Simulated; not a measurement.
# MgO (Fm-3m): Cl_O, q = 0, part 2 of 2

Aim: the structure, spin and electronic states of Cl_O in MgO (Fm-3m) with charge 0. The model is a cell of 54 host atoms with 1 O taken out and 1 Cl put in.

Plane-wave PAW DFT, r2SCAN; relaxation and single points of a defect supercell.

So far: Starting point; Relaxing the atoms, r2SCAN.

**3. Single point on the relaxed structure**

Level of this step: plane-wave PAW DFT, r2SCAN; single point of a neutral defect supercell on the structure relaxed with r2SCAN; PAW set soft_1.

The relaxed structure is kept and the sampling changed to a 2×2×2 shifted mesh. This run also reports how far each state near the gap is spread, and the spin density at the nuclei.

The sampling is now a 2×2×2 shifted mesh.

The input, q0_M1.point/input.yaml:

```yaml
crystal:
  checkpoint: "../q0_M1.relax.run"
  host: checkpoint
basis:
  ecutwfc: 500
  xc_grid: 2
hamiltonian:
  xc: r2scan
  pseudopotentials: { kind: paw, paw: { folder: soft_1 } }
kpoints:
  mp_grid: { grid: [2, 2, 2], shift: [0.5, 0.5, 0.5] }
magnetization:
  spin_polarized: true
  initial_magnetization: 1
  spin_locking: { lock_magnetization: hard }
scf:
  occupations: { method: fermi_dirac, width: 0.01 }
  max_iter: 100
output:
  forces: true
  eigenvalues: true
  charged_corrections:
    epsilon: 3.24
    static_epsilon: 10.37
    defect_position: [0.5, 0.5, 0.5]
  eigenstates: { localisation: true }
  populations: true
  efg: {}
checkpoint:
  read: "../q0_M1.relax.run"
  write: "../q0_M1.point.run"
  compress: false
  write_wavefunctions: false
  write_every: 100000
```

Started as:

```
dft run input.yaml --threads 4 --pin off --max-ram 7536MiB --backend cpu --events-out ev --progress --plain --runs-dir out
```

Numbers of over 12 decimals in the logs are rounded to 6 here.

Log:

```text
[...]
Warning: at least one further symmetry operation maps every atom of the structure, as the run holds it, onto an atom to within 3.06e-5 (fractional), and is not used: no operation is sought that the atoms, as the run holds them, miss by more than 2.00e-5, [...]
[...]
crystal.checkpoint: the structure is that of <dir>, a `relax` run, at its step 6: its result, under r2scan at a charge of 0 e; 54 atoms read, 0 with a starting moment; crystal.structure_sha256 for this input is
[...]
Crystal: 54 atoms, lattice volume = 502.776 Å³
Basis set: ecut = 500 eV, 12675 PW (Γ), exchange–correlation on 144×144×144 points (8 copies of the dense FFT grid, shifted against one another)
Bands: 271, of which v1, the nominal top of the filled ones, is band 217 counted from 1 (216 counted from 0)
Symmetry: 1 space group operations
[...]
k-points: 4 of 8 (time reversal used)
[...]
Stability of the state it starts from, as read at its close in the collinear treatment: not read, because the mixer in use, unlike msr1, does not test its closes by its own steps (another_mixer); its run was given moments
Starting moments: Σ|m| = 1 μB on 54 of 54 sites; this step starts from the density that it was given
[...]
SCF iter   9: F=-67963.415104 eV  HF=-67963.415104 eV  |F-HF|=2.75e-9  |Δ(HF+E_count)|=   7.55e-9  Δρ=9.94e-7 (↑9.94e-7 ↓9.21e-7)  dr2=1.27e-8  dr2_τ=2.59e-10  dr2_m=1.16e-10  M=1.000 μB ∫|m|=1.015 μB  ethr=1.31e-11  ⟨swp⟩=3.0  Hψ=4587  notcnv=0
SCF 1 converged in 9 iterations: F = -67963.415104 eV  dr2 = 1.27e-8
[...]
this state was not tested for a lower state beside it, because the mixer in use, unlike msr1, does not test its closes by its own steps (another_mixer; see scf.mixing.algorithm and scf.lower_state_search)
SCF converged after 9 iterations
Magnetization: 1.0000 μB (217.0000 up, 216.0000 down)
Absolute magnetization: 1.0148 μB (∫|ρ↑−ρ↓|, with the PAW one-centre terms)
[...]
Per-site moments (μB) at R_I (Å): [(0.00378877, 0.850561), (0.012227, 0.866265), (0.00583451, 0.866265), [... 51 left out ...]
Free energy (F): -67963.415104 eV
[...]
Internal energy: -67963.415104 eV  (E = F + TS)
E sigma→0 (E₀):  -67963.415104 eV
Fermi energy:    14.594160 (↑ 15.325522, ↓ 11.042759) eV
[...]
--- Forces (eV/Å), atoms counted from 1 ---
  atom   1  Mg    -0.00069929     0.00055182     0.00006436
  atom   2  O     -0.00221186    -0.00084497    -0.00118633
  [... 9 atoms left out ...]
  atom  12  O     -0.00724793     0.00003226     0.00671648
  [... 3 atoms left out ...]
  atom  16  O     -0.00851363     0.00631516    -0.00038816
  [... 11 atoms left out ...]
  atom  28  Cl    -0.00130385     0.00101729    -0.00042031
  atom  29  Mg    -0.00177628    -0.00078007     0.01509230
  [... 3 atoms left out ...]
  atom  33  Mg    -0.00264020     0.01656232    -0.00254391
  atom  34  O      0.00592657    -0.00477791     0.00591786
  atom  35  Mg    -0.01778372     0.00209939     0.00109819
  [... 9 atoms left out ...]
  atom  45  Mg     0.01535331    -0.00081820    -0.00069704
  [... 1 atom left out ...]
  atom  47  Mg    -0.00021650    -0.01682053     0.00076123
  [... 3 atoms left out ...]
  atom  51  Mg     0.00043772     0.00197006    -0.01407697
  [... 3 atoms left out ...]
  max |Σ_I F_I| component: 5.46e-2 eV/Å
--- PAW observables at the nuclei: V_zz in 10²¹ V/m², potentials from the cell's mean, atoms counted from 1 ---
  [... 22 lines on atoms farther from the defect left out ...]
  atom  12  O  V_zz =    +0.975580   η = 0.2737   by run symmetry: allowed
            electrostatic potential = -624.649839 V   contact ρ = 2154.079356 e/Å³   contact ρ_s (e/Å³): all electrons +0.867049, valence +0.840790
  [... 6 lines on atoms farther from the defect left out ...]
  atom  16  O  V_zz =    +0.975666   η = 0.2742   by run symmetry: allowed
[...]
atom  28  Cl V_zz =    +0.108489   η = 0.0228   by run symmetry: allowed
[...]
atom  29  Mg V_zz =    -0.371580   η = 0.0510   by run symmetry: allowed
[...]
atom  33  Mg V_zz =    -0.372493   η = 0.0508   by run symmetry: allowed
[...]
atom  34  O  V_zz =    +0.899562   η = 0.2681   by run symmetry: allowed
[...]
atom  35  Mg V_zz =    -0.370323   η = 0.0510   by run symmetry: allowed
[...]
atom  45  Mg V_zz =    -0.370054   η = 0.0512   by run symmetry: allowed
[...]
atom  47  Mg V_zz =    -0.371475   η = 0.0515   by run symmetry: allowed
[...]
atom  51  Mg V_zz =    -0.370252   η = 0.0511   by run symmetry: allowed
[...]
--- Band table (eV; the first three rows and the last of 8) ---
[...]
[... further k-points left out ...]
--- Löwdin populations: 54 sites ---
  site symbol       q [e]    m [muB]
     0     Mg      8.4376     0.0161
     1      O      7.4314     0.0158
  [... 9 atoms left out ...]
    11      O      7.4316     0.0143
  [... 3 atoms left out ...]
    15      O      7.4316     0.0143
  [... 11 atoms left out ...]
    27     Cl      7.6591     0.0126
    28     Mg      8.4526     0.0180
  [... 3 atoms left out ...]
    32     Mg      8.4526     0.0180
    33      O      7.4316     0.0146
    34     Mg      8.4526     0.0180
  [... 9 atoms left out ...]
    44     Mg      8.4526     0.0180
  [... 1 atom left out ...]
    46     Mg      8.4526     0.0180
  [... 3 atoms left out ...]
    50     Mg      8.4526     0.0180
  [... 3 atoms left out ...]
  spilling = 0.008635 (of n_electrons = 433.000000)
```

The job ended after 2.4 min (4 threads of Arm Neoverse V2, shared host; peak memory 3.9 GiB).

Under r2SCAN at a 2×2×2 shifted mesh the largest force component on this structure is 0.02 eV/Å.

From eigenstates.tsv, first k-point; energies on the run's zero. The participation number counts the atoms that a state is spread over, of 54; bands count from 0.

```csv
spin,band,energy (eV),occupation,participation,largest share on,share
down,210,7.443,1.00,22.2,O48,0.07
down,211,7.509,1.00,29.2,O48,0.05
down,212,7.614,1.00,26.8,O10,0.05
down,213,7.614,1.00,26.8,O22,0.05
down,214,7.902,1.00,28.7,O2,0.04
down,215,7.902,1.00,28.7,O2,0.04
down,216,14.176,0.00,53.6,O2,0.02
down,217,15.970,0.00,48.9,Cl28,0.05
down,218,16.412,0.00,24.9,Cl28,0.15
down,219,16.413,0.00,24.9,Cl28,0.15
down,220,16.467,0.00,39.4,Cl28,0.08
up,211,7.481,1.00,29.2,O48,0.05
up,212,7.583,1.00,26.8,O10,0.05
up,213,7.583,1.00,26.8,O22,0.05
up,214,7.871,1.00,28.7,O2,0.04
up,215,7.871,1.00,28.7,O2,0.04
up,216,14.086,1.00,53.6,O2,0.02
up,217,15.892,0.00,49.8,Cl28,0.05
up,218,16.347,0.00,26.6,Cl28,0.14
up,219,16.347,0.00,26.6,Cl28,0.14
up,220,16.391,0.00,40.2,Cl28,0.08
up,221,16.756,0.00,41.7,Cl28,0.05
```

Valence electrons by atom (Löwdin), nearest atoms first, with the excess over far atoms of the same element, which can also hold differences between inequivalent host sites (the log counts sites from 0):

```csv
atom,distance from the centre (Å),electrons,excess
Cl28,0.01,7.659,-
Mg35,2.30,8.453,-0.005
Mg33,2.31,8.453,-0.005
Mg51,2.31,8.453,-0.005
Mg29,2.31,8.453,-0.005
Mg47,2.31,8.453,-0.005
Mg45,2.32,8.453,-0.005
O16,2.96,7.432,-0.003
```

The atoms' spheres hold 0.45 of the 1 μB, none over 0.02 μB.

Contact couplings A = (2/3) μ0 ge μB gN μN ρs / (2S h), for each element's most abundant magnetic isotope:

```csv
atom,isotope,distance from the centre (Å),contact spin density (e/Å³),A (MHz)
O54,17O,5.14,0.970,-87.2
O2,17O,5.15,0.970,-87.1
O36,17O,5.15,0.953,-85.6
O20,17O,5.15,0.953,-85.6
O4,17O,5.14,0.953,-85.6
O52,17O,5.15,0.953,-85.6
O48,17O,5.15,0.953,-85.6
O8,17O,5.15,0.953,-85.6
O14,17O,4.25,0.928,-83.4
O42,17O,4.25,0.928,-83.4
```

**4. Summary of results**

```
charge                                                                 : 0
total moment                                                           : 1.00 μB, locked in the input
energy gained in the first finished relaxation of this state as set up : 3.73 eV, from the randomly displaced start
largest displacement from the ideal sites                              : 0.21 Å
neighbours of Cl28                                                     : Mg 2.31, Mg 2.31, Mg 2.31, Mg 2.31, Mg 2.31, Mg 2.31 Å
move of Cl28 off its site                                              : 0.00 Å
states at the filling edge                                             : highest filled above lowest empty
```

At charge 0 the cell relaxes by 3.73 eV from its start (a figure that depends in part on that start) in its first finished relaxation; after the last one (r2SCAN) atoms stand up to 0.21 Å from the ideal sites. The energy fell by 3.727 eV from the randomly displaced start; against the sites as typed, Mg35 ends farthest off, by 0.21 Å, once the mean shift is taken out. Under r2SCAN at a 2×2×2 shifted mesh, the highest filled level lies above the lowest empty one, over k-points or spin channels, under a smearing of 0.01 eV. Under r2SCAN the spin or a carrier reads as spread out; as far as it is, those hyperfine couplings shrink as the cell grows and aren't those of a centre alone. Keep in mind: the images are only 8.9 Å apart; r2SCAN makes the gap too small and tends to spread out bound carriers.

[Logs are printed without paths, hosts, clocks, repeated set-up lines and the standing remarks that a program may print on its own settings, such as how far it seeks lower states.]

[Hosts, paths, dates, database ids (printed as entryN), source tags and the programs' standing remarks are cut or masked in the printed files.]

[A defect's name tells the site on which it was built; relaxed atoms can leave that site.]

[For some hosts the program warned that the k-mesh of the response run may be too coarse for force constants and the static dielectric constant; such warnings are not shown here.]
